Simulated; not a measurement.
## NaH (Fm-3m): refractive index against wavelength

The refractive index of NaH (Fm-3m) below the direct gap (4.56 eV on the mesh) is read from one computed spectrum, n = √(Re ε).

Cell: a, b, c = 3.451, 3.451, 3.451 Å (primitive vectors), 2 atoms.

Method: PBE, independent particles, k-mesh 10×10×10 with interpolation inside its cells, Gaussian parameter 0.1 eV.

Launch of the response step: `dft run input.yaml --threads 4 --pin off --max-ram 8192MiB --backend cpu --events-out ev --progress --plain --runs-dir out`. The run took 4 s, on 4 threads of Arm Neoverse N1, on a shared host.

```
wavelength (nm)  photon energy E (eV)       n
           1064                 1.165  1.8057
            850                 1.459  1.8210
            700                 1.771  1.8423
            633                 1.959  1.8579
            532                 2.331  1.8964
            450                 2.755  1.9564
            405                 3.061       ?
```

In the single-oscillator model n² − 1 = E₀E_d/(E₀² − E²), so 1/(n² − 1) = E₀/E_d − E²/(E₀E_d) is linear in E².

Working, on the rows shown:

| x = E² (eV²) | y = 1/(n² − 1) |
| --- | --- |
| 1.35784 | 0.44237 |
| 2.12762 | 0.431771 |
| 3.13716 | 0.417699 |
| 3.83641 | 0.407865 |
| 5.43137 | 0.385159 |
| 7.59115 | 0.353669 |

Means: x̄ = 3.9136, ȳ = 0.40642. Σ(x − x̄)(y − ȳ) = -0.3723, Σ(x − x̄)² = 26.16. Slope = -0.3723 / 26.16 = -0.01423; intercept = ȳ − slope · x̄ = 0.46212. Turned back into n, the line misses the rows shown by at most 0.00084.

Task: Predict the last column of the withheld row from the fit.

Result: At x = 9.3718 the line gives y = 0.32874, that is 2.0105. The run gave 2.0146, so the extrapolation is off by 0.0041, 2.0 % of the range in the table.

Refitted with all rows, the slope is -0.01439 and the intercept 0.46263. These give E₀ = √(intercept/−slope) = 5.67 eV and E_d = E₀/intercept = 12.3 eV; E₀ is 1.2 times the direct gap. The electronic limit at long wavelengths, without lattice vibrations, is n = √(1 + 1/intercept) = 1.778. Excitons are left out and so are local fields; PBE gaps are as a rule too small.

[Logs are printed without paths, hosts, clocks, repeated set-up lines and the standing remarks that a program may print on its own settings, such as how far it seeks lower states.]
